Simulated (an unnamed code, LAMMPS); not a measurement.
# Elastic response of amorphous 59Ga2O3-41P2O5 (mol %) (64 atoms)

How stiff is amorphous 59Ga2O3-41P2O5 (mol %) (64 atoms), and how do its levels respond to strain?

Method: Kohn-Sham DFT, PBE, PAW (set soft_1), plane waves, in the unnamed code.

### 1. The structure

The cell holds 64 atoms: 13 Ga, 9 P and 42 O. Cell: a = 9.175 Å, b = 9.175 Å, c = 9.175 Å, α = 90.0°, β = 90.0°, γ = 90.0°. 64 atoms (13 Fe, 9 P, 42 O) placed at random at 3.33 g/cm³, melted at 5000 K for 10 ps at fixed volume with the Morse and Coulomb pair potential with partial charges (Pedone, Malavasi, Menziani, Cormack and Segre, J. Phys. Chem. B 110, 11780 (2006)). Quenched from 5000 K to 300 K at 100 K/ps and fixed volume, held 10 ps at zero pressure, then minimised at fixed cell. Then Fe was replaced by Ga and the cell scaled by 1.005 (the potential has no terms for the new elements, so the cell is a start for a DFT relaxation).

Limits known from the start: The quench rate of 100 K/ps is orders of magnitude faster than experiment, which tends to freeze in extra defects. The starting topology of bonds comes from the classical model, and needn't be the one that DFT or experiment would give. The Brillouin zone is sampled at Γ only.

### 2. Single point at the start

The forces at the start show how far the geometry lies from a minimum of this functional.

The input, input.yaml:

```yaml
crystal:
  lattice:
    - [9.17491, 0.0, 0.0]
    - [0.0, 9.17491, 0.0]
    - [0.0, 0.0, 9.17491]
  atoms:
    - { symbol: Ga, position: [0.51867, 0.12112, 0.32196] }
    - { symbol: Ga, position: [0.71448, 0.11574, 0.00988] }
    - { symbol: Ga, position: [0.33535, 0.68735, 0.62235] }
    - { symbol: Ga, position: [0.46921, 0.626, 0.26928] }
    - { symbol: Ga, position: [0.65457, 0.42118, 0.06666] }
    - { symbol: Ga, position: [0.83793, 0.0648, 0.39861] }
    - { symbol: Ga, position: [0.01907, 0.81326, 0.54797] }
    - { symbol: Ga, position: [0.63351, 0.81068, 0.54446] }
    - { symbol: Ga, position: [0.4978, 0.35684, 0.72669] }
    - { symbol: Ga, position: [0.99611, 0.45085, 0.57647] }
    - { symbol: Ga, position: [0.13185, 0.83563, 0.91768] }
    - { symbol: Ga, position: [0.24374, 0.18508, 0.90224] }
    - { symbol: Ga, position: [0.11166, 0.60403, 0.26199] }
    - { symbol: P, position: [0.80324, 0.79988, 0.23396] }
    - { symbol: P, position: [0.9435, 0.12732, 0.72024] }
    - { symbol: P, position: [0.22162, 0.91087, 0.25348] }
    - { symbol: P, position: [0.9952, 0.27358, 0.15779] }
    - { symbol: P, position: [0.84075, 0.66067, 0.82467] }
    - { symbol: P, position: [0.70079, 0.40502, 0.43064] }
    - { symbol: P, position: [0.29447, 0.37026, 0.46056] }
    - { symbol: P, position: [0.34309, 0.54482, 0.94424] }
    - { symbol: P, position: [0.45559, 0.98857, 0.80361] }
    - { symbol: O, position: [0.61832, 0.42155, 0.57241] }
    - { symbol: O, position: [0.32045, 0.96379, 0.8992] }
    - { symbol: O, position: [0.31194, 0.38738, 0.89824] }
    - { symbol: O, position: [0.48178, 0.68782, 0.47167] }
    - { symbol: O, position: [0.93371, 0.70815, 0.19064] }
    - { symbol: O, position: [0.62814, 0.98863, 0.4403] }
    - { symbol: O, position: [0.32762, 0.45358, 0.60219] }
    - { symbol: O, position: [0.6214, 0.46108, 0.2955] }
    - { symbol: O, position: [0.5884, 0.98244, 0.89998] }
    - { symbol: O, position: [0.79415, 0.95821, 0.17943] }
    - { symbol: O, position: [0.95079, 0.55642, 0.752] }
    - { symbol: O, position: [0.61861, 0.32719, 0.88398] }
    - { symbol: O, position: [0.28232, 0.75289, 0.24902] }
    - { symbol: O, position: [0.85974, 0.10049, 0.85881] }
    - { symbol: O, position: [0.72535, 0.24403, 0.4001] }
    - { symbol: O, position: [0.12712, 0.91073, 0.39039] }
    - { symbol: O, position: [0.30885, 0.47323, 0.33116] }
    - { symbol: O, position: [0.14005, 0.32234, 0.48738] }
    - { symbol: O, position: [0.84126, 0.29404, 0.09558] }
    - { symbol: O, position: [0.047, 0.4232, 0.20465] }
    - { symbol: O, position: [0.20939, 0.63412, 0.98237] }
    - { symbol: O, position: [0.10704, 0.22179, 0.04745] }
    - { symbol: O, position: [0.93201, 0.78906, 0.87982] }
    - { symbol: O, position: [0.91529, 0.0089, 0.60357] }
    - { symbol: O, position: [0.75334, 0.58831, 0.94442] }
    - { symbol: O, position: [0.41537, 0.61689, 0.81324] }
    - { symbol: O, position: [0.46792, 0.88424, 0.67721] }
    - { symbol: O, position: [0.1333, 0.92208, 0.11415] }
    - { symbol: O, position: [0.84198, 0.48914, 0.44213] }
    - { symbol: O, position: [0.75344, 0.72146, 0.69362] }
    - { symbol: O, position: [0.89918, 0.27032, 0.65059] }
    - { symbol: O, position: [0.42779, 0.14674, 0.75339] }
    - { symbol: O, position: [0.45219, 0.5397, 0.06855] }
    - { symbol: O, position: [0.34907, 0.01304, 0.26177] }
    - { symbol: O, position: [0.10496, 0.12873, 0.7585] }
    - { symbol: O, position: [0.83714, 0.81658, 0.4016] }
    - { symbol: O, position: [0.98096, 0.16436, 0.28175] }
    - { symbol: O, position: [0.16916, 0.797, 0.69917] }
    - { symbol: O, position: [0.56659, 0.19722, 0.13829] }
    - { symbol: O, position: [0.10203, 0.6252, 0.47989] }
    - { symbol: O, position: [0.40625, 0.25072, 0.44334] }
    - { symbol: O, position: [0.65082, 0.73864, 0.22171] }
kpoints:
  mp_grid: { grid: [1, 1, 1] }
hamiltonian:
  xc: pbe
  pseudopotentials: { kind: paw, paw: { folder: soft_1 } }
scf:
  occupations: { method: fixed }
output:
  forces: true
```

Run with:

```bash
$ dft run input.yaml --threads 4 --pin off --max-ram 8192MiB --backend cpu --events-out ev --progress --plain --runs-dir out
```

Numbers of over 12 decimals in the logs are rounded to 6 here.

The program printed:

```text
Engine: dft, x86_64-unknown-linux-gnu
Pseudopotentials: kind: paw
Pseudopotential: Ga, paw, valence charge 13, recommended cutoff 420 eV (normal), soft_1/Ga.paw
Pseudopotential: P, paw, valence charge 5, recommended cutoff 420 eV (normal), soft_1/P.paw
Pseudopotential: O, paw, valence charge 6, recommended cutoff 420 eV (normal), soft_1/O.paw
[... 5 lines on functional and potentials left out ...]
Crystal: 64 atoms, lattice volume = 772.335 Å³
Basis set: ecut = 420 eV, 15203 PW (Γ), exchange–correlation on 128×128×128 points (8 copies of the dense FFT grid, shifted against one another)
Bands: 297, of which v1, the nominal top of the filled ones, is band 233 counted from 1 (232 counted from 0)
Symmetry: 1 space group operations
Space group: P1 (ITA 1), of the structure as read, at distance tolerance 9.2e-5 Å
k-points: 1
[... 7 lines on functional and potentials left out ...]
Initial density: superposition of atomic densities (chi_scale 0.1, normalization cell, long waves kept (reshape's long-wave potential 0.56 eV rms))
Initial wavefunctions: pseudopotential atomic-orbital guess
Functional: x = pbe(κ = 0.804, μ = 0.219515), c = pbe(β = 0.066725)
SCF iter   1: F=—  HF=-79854.892884 eV  |F-HF|=—  |Δ(HF+E_count)|=         —  Δρ=1.26e-1  dr2=8.72e1  ethr=3.10e-3  ⟨swp⟩=5.0  Hψ=1054  notcnv=0  defer=61
preconditioner: auto → Resta (q_TF=auto, 2.508 Å⁻¹)  ε∞=3.4  [insulator: Δε(μ)=2.249 eV  Ē_g=18.527 eV  n_scr=202 (ndim 8)  ℏωp=28.8 eV  f_vac=0.068  ε∞_Penn≈3.4]
SCF iter   2: F=—  HF=-79830.849928 eV  |F-HF|=—  |Δ(HF+E_count)|=    2.40e1  Δρ=5.08e-2  dr2=1.12e1  ethr=3.10e-3  ⟨swp⟩=3.0  Hψ=562  notcnv=0  defer=62
SCF iter   3: F=—  HF=-79827.267800 eV  |F-HF|=—  |Δ(HF+E_count)|=    3.58e0  Δρ=1.87e-2  dr2=2.26e0  ethr=2.40e-3  ⟨swp⟩=3.0  Hψ=449  notcnv=0  defer=57
SCF iter   4: F=—  HF=-79826.815600 eV  |F-HF|=—  |Δ(HF+E_count)|=   4.52e-1  Δρ=7.12e-3  dr2=3.06e-1  ethr=4.86e-4  ⟨swp⟩=3.0  Hψ=509  notcnv=0  defer=62
SCF iter   5: F=—  HF=-79826.841033 eV  |F-HF|=—  |Δ(HF+E_count)|=   2.54e-2  Δρ=3.56e-3  dr2=8.96e-2  ethr=6.56e-5  ⟨swp⟩=3.0  Hψ=461  notcnv=0  defer=62
SCF iter   6: F=—  HF=-79826.861827 eV  |F-HF|=—  |Δ(HF+E_count)|=   2.08e-2  Δρ=1.61e-3  dr2=2.15e-2  ethr=1.92e-5  ⟨swp⟩=3.0  Hψ=368  notcnv=0  defer=62
SCF iter   7: F=—  HF=-79826.865757 eV  |F-HF|=—  |Δ(HF+E_count)|=   3.93e-3  Δρ=6.06e-4  dr2=3.32e-3  ethr=4.61e-6  ⟨swp⟩=3.0  Hψ=467  notcnv=0  defer=62
SCF iter   8: F=—  HF=-79826.866232 eV  |F-HF|=—  |Δ(HF+E_count)|=   4.75e-4  Δρ=1.94e-4  dr2=3.58e-4  ethr=7.13e-7  ⟨swp⟩=2.0  Hψ=442  notcnv=0  defer=61
SCF iter   9: F=—  HF=-79826.866670 eV  |F-HF|=—  |Δ(HF+E_count)|=   4.38e-4  Δρ=2.06e-4  dr2=2.79e-4  ethr=7.68e-8  ⟨swp⟩=3.0  Hψ=526  notcnv=0  defer=61
SCF iter  10: F=—  HF=-79826.866638 eV  |F-HF|=—  |Δ(HF+E_count)|=   3.18e-5  Δρ=4.51e-5  dr2=1.80e-5  ethr=6.00e-8  ⟨swp⟩=2.0  Hψ=464  notcnv=0  defer=61
SCF iter  11: F=—  HF=-79826.867797 eV  |F-HF|=—  |Δ(HF+E_count)|=   1.16e-3  Δρ=2.23e-5  dr2=3.23e-6  ethr=3.86e-9  ⟨swp⟩=3.0  Hψ=540  notcnv=0  defer=60
SCF iter  12: F=—  HF=-79826.867797 eV  |F-HF|=—  |Δ(HF+E_count)|=   5.34e-7  Δρ=7.55e-6  dr2=4.51e-7  ethr=6.94e-10  ⟨swp⟩=3.0  Hψ=460  notcnv=0  defer=60
SCF iter  13: F=—  HF=-79826.867798 eV  |F-HF|=—  |Δ(HF+E_count)|=   7.28e-7  Δρ=6.00e-6  dr2=2.40e-7  ethr=2.15e-11  ⟨swp⟩=6.0  Hψ=950  notcnv=0
SCF iter  14: F=-79826.867798 eV  HF=-79826.867798 eV  |F-HF|=1.43e-9  |Δ(HF+E_count)|=   2.60e-8  Δρ=1.78e-6  dr2=2.25e-8  ethr=2.15e-11  ⟨swp⟩=3.0  Hψ=1005  notcnv=0
SCF 1 converged in 14 iterations: F = -79826.867798 eV  dr2 = 2.25e-8
  greatest PAW one-centre occupation: 0.997 electrons in one spin orbital (limit 2), on the Ga atom at site 9 (counted from 0), in its partial waves of l = 2
SCF converged after 14 iterations
Free energy (F): -79826.867798 eV
Harris-Foulkes:  -79826.867798 eV  (|F-HF|=1.43e-9)
Internal energy: -79826.867798 eV  (E = F + TS)
E sigma→0 (E₀):  -79826.867798 eV
Fermi energy:    5.357889 eV
--- Per-component energies (eV) ---
  E_band       = -1896.196501
  E_kinetic    = 9283.422993
  E_local      = -40800.528191  (includes V_loc(G=0)·N_el)
  E_nonlocal   = 1352.499466
  E_hartree    = 20408.031285
  E_xc         = -4466.984268
  E_vxc        = -5093.626197  (∫ρ·V_xc dr)
  E_paw        = -37909.144809  (= ΣΔE_a)
  E_vpaw       = -7454.059529  (= ΣTr[D̂ρ^β])
  E_aug_tail   = 0.030214  (compensation charges beyond the density's cutoff)
  E_ewald      = -27694.194487
  E_smearing   = -0.000000  (= −TS)
  E_closure    = -0.000000  (closes the sum)
  Σ components = -79826.867798   (vs F -79826.867798, Δ=0.00e0)
--- Forces (eV/Å), atoms counted from 1 ---
  atom   1  Ga    -0.39747490     0.03914311     0.00363787
  atom   2  Ga    -0.73565413     0.04898159    -0.47632711
  atom   3  Ga    -0.56876198    -0.26423360     0.64899766
  atom   4  Ga     0.09317762     0.04312356     0.89922799
  atom   5  Ga     0.21169862    -0.65604144    -1.30138476
  atom   6  Ga    -0.73675900     0.24179559    -0.46401643
  atom   7  Ga     1.38764257    -0.40037738    -0.63621464
  atom   8  Ga     0.01635219     0.28896875     0.09462766
  atom   9  Ga     0.52594149     0.11297898     0.06291185
  atom  10  Ga    -0.61147285    -0.03292027     0.09099153
  atom  11  Ga     0.24172533    -1.42915300    -0.21966410
  atom  12  Ga    -0.86811666     0.01308007    -0.44964780
  atom  13  Ga    -0.42188275     0.09214197     1.02694343
  atom  14  P      0.23551975    -0.68305887    -0.06413658
[...]
atom  63  O      0.57551855    -1.30902926    -0.01570626
  atom  64  O     -1.35482496    -0.94246565    -0.44018241
  max |Σ_I F_I| component: 2.08e-5 eV/Å
```

It took 6.6 s on 4 threads of Intel Xeon Platinum 8488C (Sapphire Rapids), shared host; peak memory 0.99 GiB; 20 s of CPU time.

The r.m.s. force at the start is 1.0 eV/Å.

(Part 1 of 4 ends here.)

[Logs are printed without paths, hosts, clocks, repeated set-up lines and the standing remarks that a program may print on its own settings, such as how far it seeks lower states.]

[Hosts, paths, dates, database ids (printed as entryN), source tags and the programs' standing remarks are cut or masked in the printed files.]
